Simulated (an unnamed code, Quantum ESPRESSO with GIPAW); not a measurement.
# MgO2: working out the 17O quadrupolar coupling

A plane-wave PAW calculation (PBEsol, the unnamed code) gives this electric field gradient, in 10²¹ V/m² and Cartesian axes, at one O site of MgO2 (atom 2; bound to OMg3; site symmetry 3m):

```
    -14.3601        0.0000        0.0000
      0.0000      -14.3601        0.0000
      0.0000        0.0000       28.7202
```

17O has spin 5/2, Q = -0.02558 barn and |γ|/2π = 5.7742 MHz/T. The cell is the R-3m form of a database entry, atoms and cell relaxed, static and at 0 K. 

**Task.** Find C_Q, η_Q and ν_Q, and the shift and width of the central transition under fast MAS at 9.4 T and 20 T.

1. The tensor is symmetric and traceless. Its eigenvalues, ordered by size, are V_xx = -14.3601, V_yy = -14.3601 and V_zz = 28.7202.

2. η_Q = (V_xx − V_yy)/V_zz = 0.000.

3. C_Q = eQV_zz/h. One unit of 10²¹ V/m² with one barn gives 24.18 MHz, so C_Q = 24.18 × −0.02558 × 28.7202 = -17.764 MHz. A spectrum shows its size, not its sign.

4. ν_Q = 3C_Q/[2I(2I−1)] = 2.665 MHz in size, and P_Q = |C_Q|√(1 + η²/3) = 17.764 MHz.

5. The resonances lie at ν0 = 54.28 and 115.48 MHz, so ν_Q/ν0 is 0.049 at most and second order holds. The centre of gravity moves by δ_Q = −(3/40)(P_Q/ν0)² F × 10⁶ ppm, with F = [I(I+1) − 3/4]/[I²(2I−1)²] = 0.08: -643 ppm at 9.4 T and -142 ppm at 20 T.

6. Summing the second-order term over orientations gives a full width of 1377 ppm (75 kHz) and 304 ppm (35 kHz). In ppm both fall as 1/B²: (9.4/20)² = 0.221. The spinning rate must pass the static width for this shape to show cleanly.

Measured cost: 1.8 s on 4 threads of Arm Neoverse N1, shared host (unnamed code, SCF and fields at the nuclei, PBEsol, MgO2, 3 atoms, k-mesh 10×10×10, cutoff 420 eV).

[Banner, clock, file and message-heading lines were taken out of the pw.x and gipaw.x logs.]

[Logs are printed without paths, hosts, clocks, repeated set-up lines and the standing remarks that a program may print on its own settings, such as how far it seeks lower states.]

[Hosts, paths, dates, database ids (printed as entryN), source tags and the programs' standing remarks are cut or masked in the printed files.]

[This study's Quantum ESPRESSO runs used a patched development version (8.0dev).]
